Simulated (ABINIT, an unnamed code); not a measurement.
**K2LiGaF6 (Fm-3m): bands and cutoff in G0W0 with ABINIT**

Aim: raise bands and screening cutoff together for K2LiGaF6 (Fm-3m) and follow gap and time.

Main program and level: ABINIT 10.8.3; PBEsol and many-body steps on it, plane waves.

### Step 1. Starting point

The structure is cubic, space group Fm-3m (No. 225). Conventional cell: a = 8.108 Å, b = 8.108 Å, c = 8.108 Å, α = 90.00°, β = 90.00°, γ = 90.00°. K has 12 F at 2.87 Å nearest. Nearest to Li lie 6 F at 2.12 Å. Ga has 6 F at 1.93 Å nearest. Nearest to F lie 1 Ga at 1.93 Å and 1 Li at 2.12 Å and 4 K at 2.87 Å. Farther neighbours and most contacts between anions are not listed.

The cell and positions are those that the Materials Project relaxed with its own functionals (PBE, PBE+U or r2SCAN), kept fixed.

### Step 2. Empty states on the mesh, 2×2×2 mesh, 282 bands

This step: ABINIT 10.8.3; DFT, PBEsol, plane waves, norm-conserving pseudopotentials.

The sums over transitions need many empty states on a uniform mesh; this step solves for them.

The input, run.abi:

```
acell 3*1.0 Angstrom
rprim 
  -0.000000000000 4.054210000000 4.054210000000
  4.054210000000 -0.000000000000 4.054210000000
  4.054210000000 4.054210000000 -0.000000000000
ntypat 4
znucl 19 3 31 9
natom 10
typat 1 1 2 3 4 4 4 4 4 4
xred 
  0.750000000000 0.750000000000 0.750000000000
  0.250000000000 0.250000000000 0.250000000000
  0.500000000000 0.500000000000 0.500000000000
  0.000000000000 0.000000000000 0.000000000000
  0.761506000000 0.238494000000 0.238494000000
  0.238494000000 0.238494000000 0.761506000000
  0.238494000000 0.761506000000 0.761506000000
  0.238494000000 0.761506000000 0.238494000000
  0.761506000000 0.238494000000 0.761506000000
  0.761506000000 0.761506000000 0.238494000000
pp_dirpath "pseudos"
pseudos "K.upf, Li.upf, Ga.upf, F.upf"
ecut 45
ngkpt 2 2 2
nshiftk 1
shiftk 0 0 0
kptopt 1
chksymbreak 0
iscf -2
irdden 1
istwfk *1
nband 282
nbdbuf 24
tolwfr 1e-09
nstep 60
prtvol 0
indata_prefix "in"
outdata_prefix "out"
tmpdata_prefix "tmp"
```

Started as:

```bash
OMP_NUM_THREADS=1 mpirun -n 3 abinit run.abi > log
```

Numbers of over 12 decimals in the logs are rounded to 6 here.

The log of the run:

```text
.Version 10.8.3 of ABINIT. v10.8.2 released Aug 2026.

 Symmetries : space group Fm -3 m (#225); Bravais cF (face-center cubic)
[... echo of the input left out ...]
== DATASET  1 ==================================================================
-   mpi_nproc: 3, omp_nthreads: 1 (-1 if OMP is not activated)

--- !DatasetInfo
iteration_state: {dtset: 1, }
dimensions: {natom: 10, nkpt: 3, mband: 282, nsppol: 1, nspinor: 1, nspden: 1, mpw: 12986, }
cutoff_energies: {ecut:  45.0, pawecutdg:  -1.0, }
[...]
2.88599    2.88599    2.88599    2.90654    2.90654    2.90654    2.91898    2.92747
   2.92901    2.92901    2.94772    2.94772    2.94772    3.03991    3.04053    3.04352
   3.06015    3.06910
 prteigrs : prtvol=0 or 1, do not print more k-points.

== END DATASET(S) ==============================================================
================================================================================

 -outvars: echo values of variables after computation  --------
            nband         282
             nkpt           3
          spgroup         225
 [... the other variables as echoed above ...]

 Calculation completed.
```

Run time: 4 min. Hardware: 3 MPI ranks of Intel Xeon Platinum 8375C at 2.90GHz (Ice Lake), shared host; peak memory 0.5 GiB; 12 min of CPU time.

Numbers from this step:

* gap: 6.016 eV
* k of the valence top: 0, 0, 0
* k of the conduction bottom: 0, 0, 0
* least direct gap: 6.016 eV
* k points computed: 3
* lowest point of the top converged band, above the valence top: 76.5141 eV

On this mesh the gap is 6.016 eV.

The density comes from a self-consistent run that is not shown.

### Step 3. Screening, 2×2×2 mesh, 69 bands, screening to 62.6 eV

The RPA dielectric matrix is built and inverted for each q.

This step: RPA screening on PBEsol, plane waves, norm-conserving pseudopotentials.

run.abi, as its differences from that of step 2:

```diff
@@ -28,10 +28,11 @@
 chksymbreak 0
-iscf -2
-irdden 1
 istwfk *1
-nband 282
-nbdbuf 24
-tolwfr 1e-09
-nstep 60
-prtvol 0
+occopt 1
+irdwfk 1
+optdriver 3
+nband 69
+ecuteps 2.3
+inclvkb 2
+awtr 1
+symchi 1
 indata_prefix "in"
```

Started as:

```bash
OMP_NUM_THREADS=1 mpirun -n 4 abinit run.abi > log
```

The log of the run:

```text
.Version 10.8.3 of ABINIT. v10.8.2 released Aug 2026.

 Symmetries : space group Fm -3 m (#225); Bravais cF (face-center cubic)
[... echo of the input left out ...]
== DATASET  1 ==================================================================
-   mpi_nproc: 4, omp_nthreads: 1 (-1 if OMP is not activated)

--- !DatasetInfo
iteration_state: {dtset: 1, }
dimensions: {natom: 10, nkpt: 3, mband: 69, nsppol: 1, nspinor: 1, nspden: 1, mpw: 12986, }
cutoff_energies: {ecut:  45.0, pawecutdg:  -1.0, }
electrons: {nelect:   8.40000000E+01, charge:   0.00000000E+00, occopt:   1.00000000E+00, tsmear:   1.00000000E-02, }

 SCREENING: Calculation of the susceptibility and dielectric matrices

 Based on a program developped by R.W. Godby, V. Olevano, G. Onida, and L. Reining.
 Incorporated in ABINIT by V. Olevano, G.-M. Rignanese, and M. Torrent.
.Using double precision arithmetic ; gwpc =  8

[... cell and pseudopotentials left out ...]
--------------------------------------------------------------------------------

 ==== K-mesh for the wavefunctions ====
 Number of points in the irreducible wedge :     3
[... list of points left out ...]
 Together with 48 symmetry operations and time-reversal symmetry
 yields     8 points in the full Brillouin Zone.

 ==== Q-mesh for the screening function ====
 Number of points in the irreducible wedge :     3
[... list of points left out ...]
 Together with 48 symmetry operations and time-reversal symmetry
 yields     8 points in the full Brillouin Zone.

 setmesh: FFT mesh size selected  =    40x   40x   40
          total number of points  =        64000

 vcoul_init : cutoff-mode = AUXILIARY_FUNCTION
 q-points for optical limit:   1
     1)      0.000010    0.000020    0.000030

- screening: taking advantage of time-reversal symmetry
- Maximum band index for partially occupied states nbvw = 42
- Remaining bands to be divided among processors   nbcw = 27
- Number of bands treated by each node ~6

 Number of electrons calculated from density =   84.0000; Expected =   84.0000
 average of density, n =  0.093397
 r_s =    1.3673
 omega_plasma =   29.4797 [eV]

 calculating chi0 at frequencies [eV] :
  1    0.000000E+00    0.000000E+00
  2    0.000000E+00    2.947967E+01

--------------------------------------------------------------------------------
  q-point number  1        q = ( 0.000000, 0.000000, 0.000000) [r.l.u.]
--------------------------------------------------------------------------------
[... chi0 elements left out ...]
 For q-point:  0.000010 0.000020 0.000030
  dielectric constant =   1.9535
  dielectric constant without local fields =   2.0817

  Average fulfillment of the sum rule on Im[epsilon] for q-point    1 :     14.82  [%]
[... wings left out ...]
  q-point number  2        q = ( 0.500000, 0.000000, 0.000000) [r.l.u.]
--------------------------------------------------------------------------------
[... chi0 elements left out ...]
  Average fulfillment of the sum rule on Im[epsilon] for q-point    2 :     19.30  [%]

 [... 1 further q-points ...]
```

It took 21 s on 4 MPI ranks; peak memory 1.8 GiB; 82 s of CPU time.

This step gave:

```yaml
eps_infinity_with_local_fields_on_this_mesh_along_the_program_s_q_direction: 1.954
the_same_without_local_fields: 2.082
plasma_frequency: 29.48 eV
plane_waves_in_the_screening_matrix: 169
```

Local fields lower ε∞ by 6 %. On a Γ-centred mesh this coarse the value itself is usually too large, while a short band sum pulls it down.

### Step 4. 69 bands, 62.6 eV

The self-energy is evaluated for the states that the input lists, and the levels follow from it, in one-shot runs by the linearised quasiparticle equation.

This step: G0W0 on PBEsol, plane waves, norm-conserving pseudopotentials.

run.abi, as its differences from that of step 3:

```diff
@@ -31,8 +31,15 @@
 irdwfk 1
-optdriver 3
+optdriver 4
 nband 69
+gwcalctyp 0
+ecutsigx 45
+symsigma 1
+nkptgw 1
+kptgw 
+  0.0000000000 0.0000000000 0.0000000000
+bdgw 
+  40 46
 ecuteps 2.3
-inclvkb 2
-awtr 1
-symchi 1
+irdscr 1
+ppmodel 1
 indata_prefix "in"
```

The log of the run:

```text
.Version 10.8.3 of ABINIT. v10.8.2 released Aug 2026.

 Symmetries : space group Fm -3 m (#225); Bravais cF (face-center cubic)
[... echo of the input left out ...]
== DATASET  1 ==================================================================
-   mpi_nproc: 4, omp_nthreads: 1 (-1 if OMP is not activated)

--- !DatasetInfo
iteration_state: {dtset: 1, }
dimensions: {natom: 10, nkpt: 3, mband: 69, nsppol: 1, nspinor: 1, nspden: 1, mpw: 12986, }
cutoff_energies: {ecut:  45.0, pawecutdg:  -1.0, }
electrons: {nelect:   8.40000000E+01, charge:   0.00000000E+00, occopt:   1.00000000E+00, tsmear:   1.00000000E-02, }

 SIGMA: Calculation of the GW corrections

 Based on a program developped by R.W. Godby, V. Olevano, G. Onida, and L. Reining.
 Incorporated in ABINIT by V. Olevano, G.-M. Rignanese, and M. Torrent.
.Using double precision arithmetic ; gwpc =  8

[... cell and pseudopotentials left out ...]
--------------------------------------------------------------------------------

 ==== K-mesh for the wavefunctions ====
 Number of points in the irreducible wedge :     3
[... list of points left out ...]
 Together with 48 symmetry operations and time-reversal symmetry
 yields     8 points in the full Brillouin Zone.

 ==== Q-mesh for screening function ====
 Number of points in the irreducible wedge :     3
[... list of points left out ...]
 Together with 48 symmetry operations and time-reversal symmetry
 yields     8 points in the full Brillouin Zone.

 vcoul_init : cutoff-mode = AUXILIARY_FUNCTION
 q-points for optical limit:   1
     1)      0.000010    0.000020    0.000030
 setmesh: FFT mesh size selected  =    72x   72x   72
          total number of points  =       373248

 Number of electrons calculated from density =   84.0000; Expected =   84.0000
 average of density, n =  0.093397
 r_s =    1.3673
 omega_plasma =   29.4797 [eV]

 === KS Band Gaps ===
  >>>> For spin  1
   Minimum direct gap =   6.0157 [eV], located at k-point      :   0.0000  0.0000  0.0000
   Fundamental gap    =   6.0157 [eV], Top of valence bands at :   0.0000  0.0000  0.0000
                                       Bottom of conduction at :   0.0000  0.0000  0.0000
 SIGMA fundamental parameters:
 PLASMON POLE MODEL  1
 number of plane-waves for SigmaX                12939
 number of plane-waves for SigmaC and W            169
 number of plane-waves for wavefunctions         12939
 number of bands                                    69
 number of independent spin polarizations            1
 number of spinorial components                      1
 number of k-points in IBZ                           3
 number of q-points in IBZ                           3
 number of symmetry operations                      48
 number of k-points in BZ                            8
 number of q-points in BZ                            8
 number of frequencies for dSigma/dE                 9
 frequency step for dSigma/dE [eV]                0.25
 number of omega for Sigma on real axis              0
 max omega for Sigma on real axis  [eV]           0.00
 zcut for avoiding poles [eV]                     0.10

 EPSILON^-1 parameters (SCR file):
 dimension of the eps^-1 matrix on file            169
 dimension of the eps^-1 matrix used               169
 number of plane-waves for wavefunctions         12939
 number of bands                                    69
 number of q-points in IBZ                           3
 number of frequencies                               2
 number of real frequencies                          1
 number of imag frequencies                          1

 matrix elements of self-energy operator (all in [eV])

 Perturbative Calculation

--- !SelfEnergy_ee
iteration_state: {dtset: 1, }
kpoint     : [   0.000,    0.000,    0.000, ]
spin       : 1
KS_gap     :    6.016
QP_gap     :   10.978
Delta_QP_KS:    4.963
data: !SigmaeeData |
     Band     E0 <VxcDFT>   SigX SigC(E0)      Z dSigC/dE  Sig(E)    E-E0       E
       40   0.077 -22.688 -30.160   4.842   0.810  -0.234 -24.819  -2.131  -2.055
       41   0.077 -22.688 -30.160   4.842   0.810  -0.234 -24.819  -2.131  -2.055
       42   0.077 -22.688 -30.160   4.842   0.810  -0.234 -24.819  -2.131  -2.055
       43   6.093 -14.056  -9.138  -1.747   0.893  -0.120 -11.225   2.831   8.924
       44   9.949 -11.211  -5.658  -1.811   0.905  -0.105  -7.824   3.386  13.335
       45   9.949 -11.211  -5.658  -1.811   0.905  -0.105  -7.824   3.386  13.335
       46   9.949 -11.211  -5.658  -1.811   0.905  -0.105  -7.824   3.386  13.335

== END DATASET(S) ==============================================================
================================================================================

 -outvars: echo values of variables after computation  --------
           etotal      0.0000000000E+00
            nband          69
             nkpt           3
          spgroup         225
 [... the other variables as echoed above ...]

 Calculation completed.
```

The job ended after 8.3 s (4 MPI ranks; peak memory 2.1 GiB; 33 s of CPU time).

Numbers from this step:

* G0W0 gap on the points computed: 10.98 eV
* starting gap on the mesh: 6.016 eV
* k of the valence top: 0, 0, 0
* k of the conduction bottom: 0, 0, 0
* Z at the valence top: 0.81
* Z at the conduction bottom: 0.893
* least direct G0W0 gap on the computed points: 10.98 eV

The gap on the mesh goes from 6.02 eV to 10.98 eV, a correction of +4.96 eV.

### Step 5. Screening, 2×2×2 mesh, 130 bands, screening to 114.3 eV

This step: RPA screening on PBEsol, plane waves, norm-conserving pseudopotentials.

run.abi, as its differences from that of step 4:

```diff
@@ -31,15 +31,8 @@
 irdwfk 1
-optdriver 4
-nband 69
-gwcalctyp 0
-ecutsigx 45
-symsigma 1
-nkptgw 1
-kptgw 
-  0.0000000000 0.0000000000 0.0000000000
-bdgw 
-  40 46
-ecuteps 2.3
-irdscr 1
-ppmodel 1
+optdriver 3
+nband 130
+ecuteps 4.2
+inclvkb 2
+awtr 1
+symchi 1
 indata_prefix "in"
```

The log of the run:

```text
.Version 10.8.3 of ABINIT. v10.8.2 released Aug 2026.

 Symmetries : space group Fm -3 m (#225); Bravais cF (face-center cubic)
[... echo of the input left out ...]
== DATASET  1 ==================================================================
-   mpi_nproc: 4, omp_nthreads: 1 (-1 if OMP is not activated)

--- !DatasetInfo
iteration_state: {dtset: 1, }
dimensions: {natom: 10, nkpt: 3, mband: 130, nsppol: 1, nspinor: 1, nspden: 1, mpw: 12986, }
cutoff_energies: {ecut:  45.0, pawecutdg:  -1.0, }
electrons: {nelect:   8.40000000E+01, charge:   0.00000000E+00, occopt:   1.00000000E+00, tsmear:   1.00000000E-02, }

 SCREENING: Calculation of the susceptibility and dielectric matrices

 Based on a program developped by R.W. Godby, V. Olevano, G. Onida, and L. Reining.
 Incorporated in ABINIT by V. Olevano, G.-M. Rignanese, and M. Torrent.
.Using double precision arithmetic ; gwpc =  8

[... cell and pseudopotentials left out ...]
--------------------------------------------------------------------------------

 ==== K-mesh for the wavefunctions ====
 Number of points in the irreducible wedge :     3
[... list of points left out ...]
 Together with 48 symmetry operations and time-reversal symmetry
 yields     8 points in the full Brillouin Zone.

 ==== Q-mesh for the screening function ====
 Number of points in the irreducible wedge :     3
[... list of points left out ...]
 Together with 48 symmetry operations and time-reversal symmetry
 yields     8 points in the full Brillouin Zone.

 setmesh: FFT mesh size selected  =    45x   45x   45
          total number of points  =        91125

 vcoul_init : cutoff-mode = AUXILIARY_FUNCTION
 q-points for optical limit:   1
     1)      0.000010    0.000020    0.000030

- screening: taking advantage of time-reversal symmetry
- Maximum band index for partially occupied states nbvw = 42
- Remaining bands to be divided among processors   nbcw = 88
- Number of bands treated by each node ~22

 Number of electrons calculated from density =   84.0000; Expected =   84.0000
 average of density, n =  0.093397
 r_s =    1.3673
 omega_plasma =   29.4797 [eV]

 calculating chi0 at frequencies [eV] :
  1    0.000000E+00    0.000000E+00
  2    0.000000E+00    2.947967E+01

--------------------------------------------------------------------------------
  q-point number  1        q = ( 0.000000, 0.000000, 0.000000) [r.l.u.]
--------------------------------------------------------------------------------
[... chi0 elements left out ...]
 For q-point:  0.000010 0.000020 0.000030
  dielectric constant =   2.0873
  dielectric constant without local fields =   2.2601

  Average fulfillment of the sum rule on Im[epsilon] for q-point    1 :     32.37  [%]
[... wings left out ...]
  q-point number  2        q = ( 0.500000, 0.000000, 0.000000) [r.l.u.]
--------------------------------------------------------------------------------
[... chi0 elements left out ...]
  Average fulfillment of the sum rule on Im[epsilon] for q-point    2 :     36.95  [%]

 [... 1 further q-points ...]
```

Elapsed: 56 s, on 4 MPI ranks; peak memory 2.3 GiB; 3.7 min of CPU time.

Numbers from this step:

| Item | Value |
| --- | --- |
| ε∞ with local fields, on this mesh, along the program's q direction | 2.087 |
| the same without local fields | 2.260 |
| plasma frequency | 29.48 eV |
| plane waves in the screening matrix | 339 |

(Continued in part 2 of 2.)

[Paths, hosts, dates, memory and timing lines, banners, echoed tables and standing remarks are left out of the program output.]

[Logs are printed without paths, hosts, clocks, repeated set-up lines and the standing remarks that a program may print on its own settings, such as how far it seeks lower states.]

[Runs of the session that timed out or met a known fault of the program may be left out.]

[Hosts, paths, dates, database ids (printed as entryN), source tags and the programs' standing remarks are cut or masked in the printed files.]

[G0W0 gaps are taken among the corrected bands and points alone; a level outside them can change the order at an edge.]

[Where the unnamed code stands beside ABINIT at settings called matched, ABINIT's density can come from a denser mesh and the files from another edition; pairs whose starting gaps differed by over 0.03 eV were left out, so agreement reads better than it is.]
